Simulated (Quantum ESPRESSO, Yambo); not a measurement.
An input for Yambo 5.3.0 (InS (Pnnm)):

```
optics
chi
dipoles
Chimod= "HARTREE"
% QpntsRXd
 1 | 1 |
%
% BndsRnXd
 1 | 226 |
%
NGsBlkXd= 1 Ry
% EnRngeXd
 0 | 30 | eV
%
% DmRngeXd
 0.2 | 0.2 | eV
%
ETStpsXd= 301
% LongDrXd
 1 | 0 | 0 |
%
```

The database entry behind the starting cell differs from later determinations by our own check (old, unrefined inner coordinates), so it need not match the best structure at ambient conditions.

```sh
OMP_NUM_THREADS=2 mpirun -n 8 yambo -F optics8.in -J optics8 -C optics8 > optics8.log
```

The stored states that it reads are on a 4×2×6 mesh. The structure is orthorhombic, space group Pnnm (No. 58). The conventional cell has a = 4.443 Å, b = 10.642 Å, c = 3.940 Å, α = 90.00°, β = 90.00°, γ = 90.00°. Nearest to In lie 3 S at 2.51 to 2.55 Å and 1 In at 2.76 Å. S has 3 In at 2.51 to 2.55 Å nearest. Farther neighbours and most contacts between anions are not listed.

How long will it take on 8 MPI ranks of Arm Neoverse V1, shared host, and how much memory?

It took 57 s; on shared hardware allow 28 s to 1.9 min. Peak host memory was 8.8 GiB.

[Paths, hosts, dates, memory and timing lines, banners, echoed tables and standing remarks are left out of the program output.]

[Logs are printed without paths, hosts, clocks, repeated set-up lines and the standing remarks that a program may print on its own settings, such as how far it seeks lower states.]

[Runs of the session that timed out or met a known fault of the program may be left out.]

[Hosts, paths, dates, database ids (printed as entryN), source tags and the programs' standing remarks are cut or masked in the printed files.]

[This study's Quantum ESPRESSO runs used version 7.5.]
